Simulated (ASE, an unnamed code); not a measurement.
## How settings change the result for Cs2ThCl6 (P-3m1) (72 atoms)

Aim: see how far forces, energy, pressure and gap of Cs2ThCl6 (P-3m1) (72 atoms) move when the settings change, and what each change costs. A setting counts as converged where the r.m.s. difference of forces stays under 1 % of the r.m.s. force.

Program: the unnamed code. Level of theory: Kohn-Sham DFT, PBE, norm-conserving pseudopotentials, plane waves. Results are calculated unless marked as measured.

Report form: the programs' logs are mostly left out.

## 1. The starting structure

The cell holds 72 atoms: 16 Cs, 8 Th and 48 Cl. Cell: a = 15.228 Å, b = 15.228 Å, c = 12.076 Å, α = 90.0°, β = 90.0°, γ = 120.0°. It derives from Cs2ThCl6 (P-3m1), repeated 2×2×2. Cs2ThCl6, space group P-3m1, structure from the Crystallography Open Database, 2 x 2 x 2 conventional cells; every coordinate displaced by a Gaussian of 0.01 Å.

What the set-up can't give: Sampling is at Γ alone, for a cell whose shortest periodic width is 12 Å. The levels lack spin–orbit coupling, which is large for the heavy elements here.

## 2. Plane-wave single point

This run is the reference for what follows, at a cutoff of 950 eV.

input.yaml

```yaml
crystal:
  lattice:
    - [15.228, 0.0, 0.0]
    - [-7.614, 13.18783, 0.0]
    - [0.0, 0.0, 12.076]
  atoms:
    - { symbol: Cs, position: [0.16636, 0.33325, 0.37538] }
    - { symbol: Cs, position: [0.33432, 0.16649, 0.12424] }
    - { symbol: Th, position: [0.00015, 0.99933, 9.0e-05] }
    - { symbol: Cl, position: [0.08988, 0.41134, 0.12871] }
    - { symbol: Cl, position: [0.08928, 0.17725, 0.12788] }
    - { symbol: Cl, position: [0.32299, 0.41175, 0.12847] }
    - { symbol: Cl, position: [0.41098, 0.08855, 0.37368] }
    - { symbol: Cl, position: [0.17884, 0.08965, 0.37181] }
[... 60 atom lines left out ...]
    - { symbol: Cl, position: [0.82272, 0.91223, 0.62783] }
    - { symbol: Cl, position: [0.91085, 0.58733, 0.87246] }
    - { symbol: Cl, position: [0.67798, 0.58895, 0.87315] }
    - { symbol: Cl, position: [0.91039, 0.82174, 0.87106] }
kpoints:
  mp_grid: { grid: [1, 1, 1] }
hamiltonian:
  xc: pbe
  pseudopotentials: { kind: nc, accuracy: standard }
scf:
  occupations: { method: fixed }
output:
  forces: true
  stress: true
  populations: true
  dos:
    method: { smearing: { sigma: 0.1 } }
    de: 0.1
    projected: { site_lists: { Cl: [Cl], Cs: [Cs], Th: [Th] } }
  eigenvalues: true
  write_density: true
  write_potential: true
  volumetric_format: npy
```

Launch:

```bash
$ dft run input.yaml --threads 4 --pin off --max-ram 15872MiB --backend cpu --events-out ev --progress --plain --runs-dir out
```

Wall time 91 s (4 threads of AMD EPYC 9R45, shared host); peak memory 8.2 GiB; 5.5 min of CPU time.

The run gave:

```yaml
free_energy: -69511.9794 eV
free_energy_per_atom: -965.4442 eV/atom
scf_cycles: 15
pressure: -1.709 GPa
r_m_s_force_component: 0.5675 eV/Å
longest_force: 1.317 eV/Å
fermi_energy: 2.789 eV
spacing_of_highest_filled_and_lowest_empty_level: 3.822 eV
spilling_of_the_projection: 0.002473
```

The r.m.s. force component of 0.57 eV/Å and the pressure of -1.7 GPa set the scale for the differences below.

## 3. Cutoff 570 eV

A lower cutoff means fewer plane waves; the question is what that does to the forces. It goes from 950 to 570 eV.

input.yaml, the sections that differ from step 2:

```yaml
output:
  forces: true
  stress: true
  eigenvalues: true
basis:
  ecutwfc: "570 eV"
# crystal, kpoints, hamiltonian, scf: as in step 2
```

Wall time 27 s (4 threads); peak memory 4 GiB.

The program notes that the cutoff lies under the one recommended for these potentials.

Forces differ from the reference by 4.0 meV/Å r.m.s., 0.71 % of their size, within a tolerance of 1 %; the energy by +115 meV/atom and the gap by +0.51 eV.

## 4. Cutoff 760 eV

A lower cutoff means fewer plane waves; the question is what that does to the forces. It goes from 950 to 760 eV.

input.yaml: that of step 3 with these lines changed.

```diff
@@ -19,2 +19,2 @@
 basis:
-  ecutwfc: "570 eV"
+  ecutwfc: "760 eV"
```

Run time: 55 s. Hardware: 4 threads; peak memory 6 GiB.

Forces differ from the reference by 0.79 meV/Å r.m.s., 0.14 % of their size, well within a tolerance of 1 %; the energy by +1.8 meV/atom and the gap by +0.034 eV.

## 5. Dispersion D3(BJ)

Semilocal functionals miss long-range dispersion, so a term for it is added. Such a term doesn't depend on the density, so the levels stay.

This step: Kohn-Sham DFT, PBE+D3(BJ), norm-conserving pseudopotentials, plane waves (unnamed code).

input.yaml: that of step 4 with these lines changed.

```diff
@@ -12,2 +12,3 @@
   pseudopotentials: { kind: nc, accuracy: standard }
+  dispersion: d3bj
 scf:
@@ -18,3 +19 @@
   eigenvalues: true
-basis:
-  ecutwfc: "760 eV"
```

It took 94 s on 4 threads; peak memory 8 GiB.

Forces differ from the reference by 5.3 meV/Å r.m.s., 0.94 % of their size; the pressure by -0.98 GPa.

## 6. Support functions medium

The cell is solved in localised support functions.

This step: Kohn-Sham DFT, PBE, norm-conserving pseudopotentials, localised support functions (medium) (unnamed code).

input.yaml, the sections that differ from step 5:

```yaml
hamiltonian:
  xc: pbe
  pseudopotentials: { kind: nc, accuracy: standard }
scf:
  occupations: { method: fixed }
  eigensolver: { kind: { support_functions: { accuracy: medium } } }
  max_iter: 150
# crystal, kpoints, output: as in step 5
```

Run time: 5.5 s. Hardware: 4 threads; peak memory 0.94 GiB.

The run ended with an error.

The program's message: “Error: memory limit exceeded: the `scf loop` phase needs 20.19 GiB against the 14.40 GiB that it is held to where no share of the host's memory is typed; largest carriers: support functions 15.95 GiB, …”

## 7. Support functions medium

After the refusal for memory the run is tried again with basis.xc_grid typed, in the hope of saving memory. Against the reference, the basis becomes support functions and the exchange-correlation grid changes.

input.yaml: that of step 6 with these lines changed.

```diff
@@ -20 +20,3 @@
   eigenvalues: true
+basis:
+  xc_grid: 1
```

Run time: 5.5 s. Hardware: 4 threads; peak memory 0.94 GiB.

The run ended with an error.

The program's message: “Error: memory limit exceeded: the `scf loop` phase needs 20.05 GiB against the 14.40 GiB that it is held to where no share of the host's memory is typed; largest carriers: support functions 15.95 GiB, …”

## 8. Cutoff 1187 eV

A higher cutoff tests whether the basis of the reference is converged. It goes from 950 to 1187 eV.

This step: Kohn-Sham DFT, PBE, norm-conserving pseudopotentials, plane waves (unnamed code).

input.yaml, the sections that differ from step 7:

```yaml
scf:
  occupations: { method: fixed }
basis:
  ecutwfc: "1187 eV"
# crystal, kpoints, hamiltonian, output: as in step 7
```

It took 2.1 min on 4 threads; peak memory 11 GiB; 8.3 min of CPU time.

Forces differ from the reference by 0.018 meV/Å r.m.s., 0.0032 % of their size, well within a tolerance of 1 %; the energy by -0.082 meV/atom. It took 2.1 min and 17 cycles; the reference's time can't be set against it, since the two runs asked for unlike analyses.

Runs without a result: support functions medium (refused); support functions medium (refused).

## 9. The ladder side by side

Each row is set against the plane-wave reference (Kohn-Sham DFT, PBE, norm-conserving pseudopotentials, plane waves; r.m.s. force component 0.568 eV/Å). Energies are set beside the reference only for runs with its functional, potentials and electron count. The program adds a Pulay correction for the finite basis to its stress, so pressure follows the cutoff otherwise than in a code without one. Times are for 4 threads of AMD EPYC 9R45, shared host. The reference's time includes the DOS and grids, which some other runs skip.

```tsv
run	Δ force, r.m.s. (meV/Å)	share of r.m.s. force (%)	Δ energy (meV/atom)	Δ pressure (GPa)	Δ gap (eV)	cycles	time	host memory (GiB)
reference	-	-	-	-	-	15	91 s	8.2
cutoff 570 eV	4.03	0.71	115	-0.0151	0.514	14	27 s	4.0
cutoff 760 eV	0.788	0.139	1.81	-0.004	0.0339	16	55 s	6.0
dispersion D3(BJ)	5.34	0.942	-	-0.980	-1.0e-4	17	94 s	8.0
cutoff 1187 eV	0.018	0.0032	-0.0816	-3.0e-4	-4.0e-4	17	2.1 min	11
```

## 10. The reference in detail

The comparisons rest on this run, so its electronic structure is set out here.

Length of the force by element:

```tsv
element	coordination	atoms	mean length of the force (eV/Å)	spread	least	most
Cl	all	48	1.20	0.0494	1.11	1.32
Cs	all	16	0.048	0.0122	0.0195	0.0672
Th	all	8	0.139	0.0341	0.0759	0.186
```

Löwdin charges by element (they lack the spilled electrons, 0.023 e an atom on average):

```tsv
element	coordination	atoms	mean charge (e)	spread	least	most
Cl	all	48	-0.377	0.0062	-0.390	-0.364
Cs	all	16	0.768	3.0e-4	0.768	0.769
Th	all	8	0.927	0.0042	0.918	0.933
```

Density of states as counts of states in windows of 1 eV (from the Fermi level), total and the larger projections:

```tsv
from (eV)	to (eV)	total	Cl p	Th f	Cs p	Cl s
-14	-13	0.3	0.0	0.0	0.0	0.3
-13	-12	95.6	0.1	0.3	0.1	84.9
-12	-11	0.1	0.0	0.0	0.0	0.0
-11	-7	0.0	0.0	0.0	0.0	0.0
-7	-6	0.1	0.0	0.0	0.1	0.0
-6	-5	95.9	2.2	0.0	92.9	0.3
-5	-3	0.0	0.0	0.0	0.0	0.0
-3	-2	19.0	15.4	0.0	0.2	0.2
-2	-1	126.9	110.2	1.7	1.5	0.8
-1	0	141.1	133.4	3.3	0.8	0.2
0	1	1.0	1.0	0.0	0.0	0.0
1	3	0.0	0.0	0.0	0.0	0.0
3	4	53.6	1.3	51.8	0.0	0.0
```

With fixed occupations the program's Fermi level is the highest filled level; weight inside the gap is the broadening of levels at its edges.

Between -26 and -14 eV lie 80 more states.

The stored curve holds about 560 of the 656 electrons; the rest, give or take the few that broadening carries across the Fermi level, lie in deeper levels below its range.

The levels nearest the highest filled one (over half full), pooled over k-points and spins:

```tsv
level less the highest filled one (eV)	occupation
-0.115	2
-0.108	2
-0.0964	2
-0.0923	2
-0.0911	2
0	2
3.82	0
3.84	0
3.85	0
3.86	0
3.87	0
3.88	0
```

Valence density in the ab plane at fractional z = 0.124, with atoms of Cs and Cl within 0.2 Å of it. It is the smooth field of the valence electrons, not physical close to the nuclei.

Values in e/Å³, 13 rows by 16 columns, each cell a mean:
```
0.3 1.0 0.8 0.1 0.4 1.1 0.6 0.1 0.3 1.0 0.8 0.1 0.5 1.1 0.5 0.1
0.8 1.1 0.4 0.1 1.1 1.0 0.2 0.1 0.8 1.1 0.4 0.1 1.1 1.0 0.2 0.1
0.1 0.1 0.1 0.1 0.1 0.1 0.1 0.1 0.1 0.1 0.1 0.1 0.1 0.1 0.1 0.1
0.2 1.0 0.8 0.1 0.2 0.7 0.6 0.1 0.2 0.9 0.8 0.1 0.2 0.7 0.7 0.1
0.8 1.1 0.4 0.1 0.8 0.6 0.5 0.1 0.8 1.1 0.4 0.1 0.8 0.6 0.5 0.1
0.2 0.2 0.0 0.1 0.4 0.2 0.0 0.1 0.2 0.2 0.0 0.1 0.3 0.3 0.0 0.1
0.1 0.4 0.4 0.1 0.1 0.5 0.3 0.1 0.1 0.4 0.4 0.1 0.1 0.5 0.3 0.1
0.7 1.3 0.8 0.1 0.9 1.3 0.5 0.1 0.7 1.3 0.8 0.1 0.9 1.3 0.5 0.1
0.5 0.6 0.1 0.1 0.6 0.4 0.1 0.1 0.5 0.6 0.1 0.1 0.6 0.5 0.1 0.1
0.1 0.3 0.3 0.1 0.1 0.3 0.3 0.1 0.1 0.3 0.4 0.1 0.1 0.3 0.3 0.1
0.6 1.2 0.8 0.1 0.6 0.6 0.8 0.1 0.6 1.2 0.8 0.1 0.6 0.6 0.7 0.1
0.6 0.7 0.1 0.1 0.7 0.7 0.2 0.1 0.6 0.7 0.1 0.1 0.7 0.7 0.2 0.1
0.1 0.1 0.1 0.0 0.1 0.1 0.1 0.1 0.1 0.1 0.1 0.0 0.1 0.1 0.1 0.1
```
Columns run along a (15.2 Å), rows up along b (15.2 Å). Atoms in or near the plane, at fractional coordinates: Cs at (0.33, 0.17), Cl at (0.09, 0.41), Cl at (0.09, 0.18), Cl at (0.32, 0.41), Cs at (0.33, 0.67), Cl at (0.09, 0.91), Cl at (0.09, 0.68), Cl at (0.32, 0.91), Cs at (0.83, 0.17), Cl at (0.59, 0.41), Cl at (0.59, 0.18), Cl at (0.82, 0.41), Cs at (0.83, 0.67), Cl at (0.59, 0.91) and more.

Electrostatic potential energy in the ab plane at fractional z = 0.124, with atoms of Cs and Cl within 0.2 Å of it. With pseudopotentials it is smooth inside the atoms' cores, unlike the true potential.

Ten even steps from '0' (-102 eV) to '9' (10 eV), each cell a mean:
```
9999888999999987899999999888999999988899999
9973037999997302799999985116999998511599999
9841279999985126999999961158999996214899999
9988999999998899999999988899999998889999999
9999999999999999999999999999999999999999999
9999999999999999999999999999999999999999999
9997558999999865679999998656999999875568999
9951038999986200379999982016999998410158999
9864689999974114799999974579999986202589999
9999999999987778999999999999999988778999999
9999999999999999999999999999999999999999999
9999999999999999999999999999999999999999999
9999888999999988899999999888999999988899999
9973137999997313799999985115999999511589999
9841279999984126999999972148999997214899999
9988999999998899999999988899999998889999999
9999999999999999999999999999999999999999999
9999999999999999999999999999999999999999999
9998568999999865678999998657999999876568999
9950038999987200379999982016999998410158999
9854589999974113799999974479999986202589999
9999999999987778999999999999999988778999999
9999999999999999999999999999999999999999999
9999999999999999999999999999999999999999999
```
Columns run along a (15.2 Å; values clipped at the 3rd and 97th percentile), rows up along b (15.2 Å). Atoms in or near the plane, at fractional coordinates: Cs at (0.33, 0.17), Cl at (0.09, 0.41), Cl at (0.09, 0.18), Cl at (0.32, 0.41), Cs at (0.33, 0.67), Cl at (0.09, 0.91), Cl at (0.09, 0.68), Cl at (0.32, 0.91), Cs at (0.83, 0.17), Cl at (0.59, 0.41), Cl at (0.59, 0.18), Cl at (0.82, 0.41), Cs at (0.83, 0.67), Cl at (0.59, 0.91) and more.

Mean Löwdin charges: Cl -0.38, Cs +0.77, Th +0.93 e. The largest share in the top eV of filled states is Cl p (95 % of the projected weight), and in the lowest eV of empty states Th f (87 % of the projected weight).

## 11. Distances and neighbours

These statistics describe the geometry on which the runs were made.

Density 3.89 g/cm³, 33.68 Å³ an atom.

g(r), total and by pair (bins of 0.2 Å):

```tsv
r (Å)	total	Cl-Cl	Cl-Cs	Cl-Th	Cs-Cs	Cs-Th	Th-Th
2.70	0.48	0.00	0.00	3.27	0.00	0.00	0.00
2.90	1.77	0.00	0.00	11.95	0.00	0.00	0.00
3.10	0.00	0.00	0.00	0.00	0.00	0.00	0.00
3.30	0.00	0.00	0.00	0.00	0.00	0.00	0.00
3.50	1.50	3.19	0.29	0.00	0.00	0.00	0.00
3.70	4.38	2.83	10.52	0.00	0.00	0.00	0.00
3.90	3.12	2.67	6.55	0.00	0.00	0.00	0.00
4.10	1.08	2.43	0.00	0.00	0.00	0.00	0.00
4.30	0.00	0.00	0.00	0.00	0.00	0.00	0.00
4.50	0.00	0.00	0.00	0.00	0.00	0.00	0.00
4.70	0.83	0.00	0.00	0.00	0.00	16.75	0.00
4.90	0.00	0.00	0.00	0.00	0.00	0.00	0.00
5.10	1.32	1.41	0.00	4.68	0.00	0.00	0.00
5.30	1.31	1.54	0.00	0.00	12.75	0.00	0.00
5.50	0.32	0.71	0.00	0.00	0.00	0.00	0.00
5.70	0.26	0.58	0.00	0.00	0.00	0.00	0.00
5.90	1.02	0.00	0.00	6.89	0.00	0.00	0.00
6.10	0.73	1.10	0.00	0.00	3.32	0.00	6.65
6.30	0.53	0.19	0.00	0.00	0.00	9.08	0.00
6.50	2.51	4.69	1.45	0.00	0.00	0.00	0.00
6.70	2.38	0.84	6.76	0.00	0.00	0.00	0.00
6.90	0.23	0.52	0.00	0.00	0.00	0.00	0.00
7.10	1.89	1.12	4.71	0.00	0.00	0.00	0.00
7.30	1.36	1.52	0.02	4.57	0.00	0.00	0.00
7.50	0.19	0.34	0.00	0.00	0.66	0.00	1.05
7.70	1.19	1.75	0.00	0.00	5.60	0.00	11.40
7.90	0.28	0.00	0.00	1.92	0.00	0.00	0.00
```

Bonds by pair of elements; cutoffs follow the first minimum of g(r), held within bounds set by covalent radii, and pairs that aren't listed don't count as bonded:

```tsv
pair A-B	cutoff (Å)	bonds	mean length (Å)	spread (Å)	shortest (Å)	B about A	A about B
Cl-Cs	4.23	192	3.73	0.084	3.59	4	12
Cl-Th	3.6	48	2.81	0.012	2.79	1	6
```

How many atoms have how many bonded neighbours:

```tsv
element	mean	5	6	12
Cl	5	48	0	0
Cs	12	0	0	16
Th	6	0	8	0
```

Bond angles, per cent of each kind in bins of 5°:

```tsv
angle (°)	Cs-Cl-Cs	Cs-Cl-Th	Cl-Th-Cl
85–90	0.0	52.1	40.0
90–95	66.7	22.9	40.0
95–100	0.0	0.0	0.0
100–105	0.0	0.0	0.0
105–110	0.0	0.0	0.0
110–115	16.7	0.0	0.0
115–120	0.0	0.0	0.0
120–125	0.0	0.0	0.0
125–130	0.0	0.0	0.0
130–135	0.0	0.0	0.0
135–140	0.0	0.0	0.0
140–145	0.0	0.0	0.0
145–150	0.0	0.0	0.0
150–155	0.0	0.0	0.0
155–160	0.0	25.0	0.0
160–165	0.0	0.0	0.0
165–170	0.0	0.0	0.0
170–175	2.4	0.0	0.0
175–180	14.2	0.0	20.0
```

Bond angles (no mean is given where the spread exceeds 20°):

```tsv
angle	count	mean (°)	spread (°)
Cs-Cl-Cs	288	-	-
Cs-Cl-Th	192	-	-
Cl-Th-Cl	120	-	-
```

For some of the pairs, g(r) has its first main peak near 3.57 Å (Cl-Cl), 3.73 Å (Cl-Cs), 2.81 Å (Cl-Th), 5.33 Å (Cs-Cs) and 4.65 Å (Cs-Th). By these cutoffs all Cl atoms have 5, all Cs atoms have 12 and all Th atoms have 6 bonded neighbours.

The surroundings of Cl50, picked at random, nearest first, numbered as they follow in the input and with coordinates relative to it.

```tsv
atom	x	y	z	distance (Å)	bonds	Löwdin charge (e)	Fx	Fy	Fz (eV/Å)
Cl50	0.00	0.00	0.00	0.00	5	-0.37	0.00	-0.93	-0.61
Th48	0.00	-2.33	-1.53	2.79	6	0.93	0.11	-0.14	-0.06
Cl49	-1.77	3.07	0.03	3.54	5	-0.38	-0.86	0.51	-0.68
Cl51	1.78	3.08	0.03	3.56	5	-0.38	0.84	0.51	-0.70
Cs46	0.01	2.06	2.99	3.63	12	0.77	-0.01	-0.01	-0.02
Cs37	0.01	2.06	-3.02	3.66	12	0.77	0.00	-0.01	-0.07
Cl16	-2.02	-1.18	2.96	3.77	5	-0.37	0.82	-0.45	0.64
Cl53	2.05	-1.15	2.97	3.78	5	-0.37	-0.84	-0.50	0.63
Cs11	-3.80	-0.17	-0.02	3.81	12	0.77	0.00	0.03	0.05
Cs47	3.81	-0.14	-0.02	3.81	12	0.77	0.01	0.00	0.04
Cl7	-2.02	-1.17	-3.05	3.84	5	-0.36	0.80	-0.46	0.61
Cl44	2.05	-1.16	-3.06	3.86	5	-0.38	-0.90	-0.51	0.67
```

The column of bonds counts only the pairs Cl-Cs within 4.23 Å, Cl-Th within 3.60 Å; other neighbours, such as metal atoms beside each other in a compound, aren't counted, and periodic images can show an atom twice.

## 12. Summary of results

- free energy per atom: -965.4442 eV/atom
- density: 3.892 g/cm³
- pressure: -1.709 GPa
- r.m.s. force component: 0.5675 eV/Å
- gap (highest filled to lowest empty level): 3.822 eV
- wall time of the 5 DFT runs: 6.6 min

What this shows: Tightening the reference moves its forces by 0.0032 % with a cutoff of 1187 eV, within the tolerance. No finished run tests a denser k-mesh on its own, so convergence there is open. Of the other numerical variants, cutoff 760 eV (0.14 %) and cutoff 570 eV (0.71 %) stay within 1 % of the reference. The change to dispersion D3(BJ) moves the forces by 5.3 meV/Å r.m.s. (0.94 %).

Between filled and empty levels lie 3.82 eV at Γ alone; the mesh holds the band edges only if they fold onto it, so the gap at this level can be narrower or closed. Counting bonds as in the table, all Cl atoms have 5, all Cs atoms have 12 and all Th atoms have 6 bonded neighbours.

What to keep in mind: The geometry starts from published positions, was displaced at random and isn't relaxed at this level: its force components are 0.57 eV/Å r.m.s. The pressure of -1.7 GPa belongs to a cell and atoms that aren't relaxed at this level.

[Logs are printed without paths, hosts, clocks, repeated set-up lines and the standing remarks that a program may print on its own settings, such as how far it seeks lower states.]

[Hosts, paths, dates, database ids (printed as entryN), source tags and the programs' standing remarks are cut or masked in the printed files.]
